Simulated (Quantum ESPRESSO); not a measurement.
# CdS (Greenockite): functionals and potentials for phonons, part 2 of 2

Wanted: the same phonon run on CdS (Greenockite) at several levels.

Quantum ESPRESSO 7.5; DFT LDA, scalar-relativistic, plane waves, GBRV ultrasoft pseudopotentials.

So far. Step 10 (Modes along a direction of q (1 1 1)): The field moves 2 modes; the highest of them now lies at 293 cm⁻¹, where the highest that moved away lay at 249.

The database entry behind the starting cell differs from later determinations by our own check (about 0.35 % long), so it need not match the best structure at ambient conditions.

## 14. Linear response at Γ, PBE, GBRV ultrasoft (continued)

Born charge (rows field, columns displacement), before the sum rule (e), principal values of the symmetric part by kind of site:

```csv
atom,atoms with these values,low,middle,high,mean
Cd1,2,2.22,2.22,2.30,2.25
S3,2,-2.32,-2.27,-2.27,-2.28
```

In full for Cd1:

```
2.22 0.00 0.00
0.00 2.22 0.00
0.00 0.00 2.30
```

The acoustic modes at Γ come out as far as 11.7 cm⁻¹ from zero, where they should vanish, a sizeable error of basis and grid; the Born charges miss their sum rule by 0.089 e, too much: mesh or cutoff is short for the field response.

## 15. Modes with the sum rule, PBE, GBRV ultrasoft

dynmat.in

```
&input
   fildyn = 'g.dyn'
   asr = 'crystal'
   fileig = 'dynmat.eig'
   lperm = .true.
/
```

Command:

```sh
dynmat.x -in dynmat.in > dynmat.out
```

The job ended after 0.47 s (1 thread of Arm Neoverse V1, shared host).

This step gave:

```yaml
mean_static_dielectric_constant: 11.11
```

Unit eigenvectors of the mass-weighted matrix after the sum rule; no LO-TO term. Modes at Γ, with each element's share of the kinetic energy:

```csv
mode,frequency (cm⁻¹),symmetry,Cd %,S %
1,0.0,acoustic,78,22
2,0.0,acoustic,78,22
3,0.0,acoustic,78,22
4,42.6,E2,84,16
5,42.6,E2,84,16
6,129.1,B1,98,2
7,214.1,A1,22,78
8,221.0,E1,22,78
9,221.0,E1,22,78
10,233.4,E2,16,84
11,233.4,E2,16,84
12,283.4,B1,2,98
```

Displacements in mode 5 (42.6 cm⁻¹), the largest set to 1:
```
Cd1  0.95  1.00  0.00
Cd2 -0.95 -1.00  0.00
S3  -0.78 -0.82  0.00
S4   0.78  0.82  0.00
```

Displacements in mode 12 (283.4 cm⁻¹), the largest set to 1:
```
Cd1  0.00  0.00 -0.08
Cd2  0.00  0.00  0.08
S3   0.00  0.00  1.00
S4   0.00  0.00 -1.00
```

With PBE and GBRV ultrasoft the highest optical mode lies at 283 cm⁻¹, -8.1 % from the first level, in a cell 9.0 % larger.

## 16. Check by a frozen phonon, PBE, GBRV ultrasoft

The atoms are moved along one mode, by 0.015 Å at most in any Cartesian component, and the restoring forces give its frequency without the response code: a check of the response kernel of this functional.

frozen.in

```
&control
   calculation = 'scf'
   prefix = 'x'
   outdir = './tmp'
   pseudo_dir = './pseudo'
   tprnfor = .true.
/
&system
   ibrav = 4
   celldm(1) = 7.93330331
   celldm(3) = 1.62685052
   nat = 4
   ntyp = 2
   ecutwfc = 40.0
   ecutrho = 240.0
   occupations = 'fixed'
   nbnd = 20
/
&electrons
   conv_thr = 1.0d-11
   mixing_beta = 0.7
   electron_maxstep = 100
/
ATOMIC_SPECIES
 Cd    112.4140  Cd.upf
 S      32.0600  S.upf
ATOMIC_POSITIONS crystal
 Cd     0.333333333   0.666666667  -0.000987018
 Cd     0.666666667   0.333333333   0.499375526
 S      0.333333333   0.666666667   0.378002030
 S      0.666666667   0.333333333   0.873609463
K_POINTS automatic
 6 6 4 0 0 0
```

Command:

```sh
OMP_NUM_THREADS=1 mpirun -n 4 pw.x -nk 4 -in frozen.in > frozen.out
```

It took 12 s on 4 MPI ranks.

This step gave:

| Property | Result |
| --- | --- |
| gap on the k-mesh | 1.080 eV |
| frequency from the forces | 283.2 cm⁻¹ |
| frequency from linear response | 283.4 cm⁻¹ |

The forces give 283.2 cm⁻¹ against 283.4 cm⁻¹ from linear response after the sum rule.

## 17. A frozen mode, PBE, GBRV ultrasoft

Changes to frozen.in since step 16:

```diff
@@ -27,6 +27,6 @@
 ATOMIC_POSITIONS crystal
- Cd     0.333333333   0.666666667  -0.000987018
- Cd     0.666666667   0.333333333   0.499375526
- S      0.333333333   0.666666667   0.378002030
- S      0.666666667   0.333333333   0.873609463
+ Cd     0.334951906   0.662757761  -0.000805746
+ Cd     0.665048094   0.337242239   0.499194254
+ S      0.332001269   0.669885816   0.375805746
+ S      0.667998731   0.330114184   0.875805746
 K_POINTS automatic
```

Wall time 25 s (4 MPI ranks); 98 s of CPU time.

Numbers from this step:

```yaml
gap_on_the_k_mesh: 1.077 eV
frequency_from_the_forces: 42.8 cm⁻¹
frequency_from_linear_response: 42.6 cm⁻¹
```

The forces give 42.8 cm⁻¹ against 42.6 cm⁻¹ from linear response after the sum rule.

## 18. Modes along a direction of q (0 0 1)

dynmat.in

```
&input
   fildyn = 'g.dyn'
   asr = 'crystal'
   fileig = 'dynmat.eig'
   q(1) = 0.0
   q(2) = 0.0
   q(3) = 1.0
/
```

Command:

```sh
dynmat.x -in dynmat.in > dynmat.out
```

The job ended after 0.47 s (1 thread).

Read from the output:

```
highest mode moved by the LO-TO term : 273.6 cm⁻¹
```

Zone-centre frequencies as printed; negative means imaginary. Modes:

```csv
mode,frequency (cm⁻¹)
1,0
2,0
3,0
4,42.65
5,42.65
6,129.1
7,221
8,221
9,233.4
10,233.4
11,273.6
12,283.4
```

The field moves one mode, from 214 to 274 cm⁻¹; the others stay.

## 19. The ladder

Crystal sum rule. Levels:

```csv
functional,potentials,ecutwfc (Ry),k mesh,volume (Å³/atom),pressure (GPa),gap (eV),optical mode 1 (cm⁻¹),optical mode 2 (cm⁻¹),optical mode 3 (cm⁻¹),optical mode 4 (cm⁻¹),optical mode 5 (cm⁻¹),optical mode 6 (cm⁻¹),optical mode 7 (cm⁻¹),optical mode 8 (cm⁻¹),optical mode 9 (cm⁻¹),mean ε∞,CPU time (s)
LDA,GBRV ultrasoft,40,6x6x4,23.92,-0.02,0.984,40.42,40.42,136.9,241.9,248.8,248.8,262.2,262.2,308.3,7.905,1625
PBE,GBRV ultrasoft,40,6x6x4,26.06,0.03,1.081,42.65,42.65,129.1,214.1,221,221,233.4,233.4,283.4,7.041,1752
```

## 20. Results

```yaml
space_group_after_relaxation: P6_3mc
volume_per_atom: 23.9 Å³
gap_on_the_k_mesh: 0.984 eV
highest_optical_zone_centre_mode_no_lo_to_term: 308.3 cm⁻¹
lowest_optical_zone_centre_mode: 40.4 cm⁻¹
highest_mode_moved_by_the_lo_to_term_probably_not_converged_in_the_k_mesh: 293.2 cm⁻¹
mean_high_frequency_dielectric_constant_probably_not_converged_in_the_k_mesh: 7.91
largest_born_charge_in_size_third_of_the_trace_probably_not_converged_in_the_k_mesh: 2.21 e
mean_static_dielectric_constant_probably_not_converged_in_the_k_mesh: 11.1
imaginary_optical_modes_at_the_zone_centre_first_level_no_q_mesh_in_this_session: none
highest_listed_optical_mode_lda_with_gbrv_ultrasoft: 308.3 cm⁻¹
highest_listed_optical_mode_pbe_with_gbrv_ultrasoft: 283.4 cm⁻¹
```

Counted from their means, the levels span 8.6 % in volume and 8.4 % in the highest listed mode. ε∞ runs from 7.041 to 7.905 over the levels. At the LDA level the optical modes of CdS (Greenockite) at the zone centre (no LO-TO term) run from 40 to 308 cm⁻¹. Along the directions run, the highest mode that the macroscopic field moves lies at 293 cm⁻¹. Lattice motion raises the mean dielectric constant from 7.905 to 11.14. The Born charges miss their sum rule by 0.13 e, a sign that the k mesh or the cutoff is short for the field response. ε∞, the Born charges and what follows from them are probably not converged in the k mesh. Of the 9 optical modes, 4 are Raman active alone, 2 are silent and 3 are both infrared and Raman active. These are harmonic frequencies at zero temperature: anharmonic shifts and linewidths and thermal expansion are left out.

[Host names and launcher messages were left out of these logs when they were recorded.]

[Logs are printed without paths, hosts, clocks, repeated set-up lines and the standing remarks that a program may print on its own settings, such as how far it seeks lower states.]

[Hosts, paths, dates, database ids (printed as entryN), source tags and the programs' standing remarks are cut or masked in the printed files.]
